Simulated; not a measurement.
Entries from a set of simulations; values are calculated unless marked as measured.

```json
{"subject": "Li (Im-3m, 1 atom in the cell): the cell at rest", "lattice_ang": [[-1.7175, 1.7175, 1.7175], [1.7175, -1.7175, 1.7175], [1.7175, 1.7175, -1.7175]], "atoms": [["Li", 0.0, 0.0, 0.0]], "method": "DFT PBE, scalar-relativistic, plane waves, PAW", "program": "unnamed code", "settings_of_one_run": "cutoff 420 eV, 16×16×16 k-mesh, Methfessel-Paxton occupations, smearing width 0.15 eV", "cost": "3 runs, 3 s in all on 4 threads of Arm Neoverse V2, shared host (the runs of this entry)", "results": {"space_group_after_relaxation_within_0p01_a": "Im-3m", "lattice_constant_a": "3.435 Å", "lattice_constant_b": "3.435 Å", "lattice_constant_c": "3.435 Å", "volume_per_atom": "20.3 Å³"}}
```

[Logs are printed without paths, hosts, clocks, repeated set-up lines and the standing remarks that a program may print on its own settings, such as how far it seeks lower states.]

[Hosts, paths, dates, database ids (printed as entryN), source tags and the programs' standing remarks are cut or masked in the printed files.]
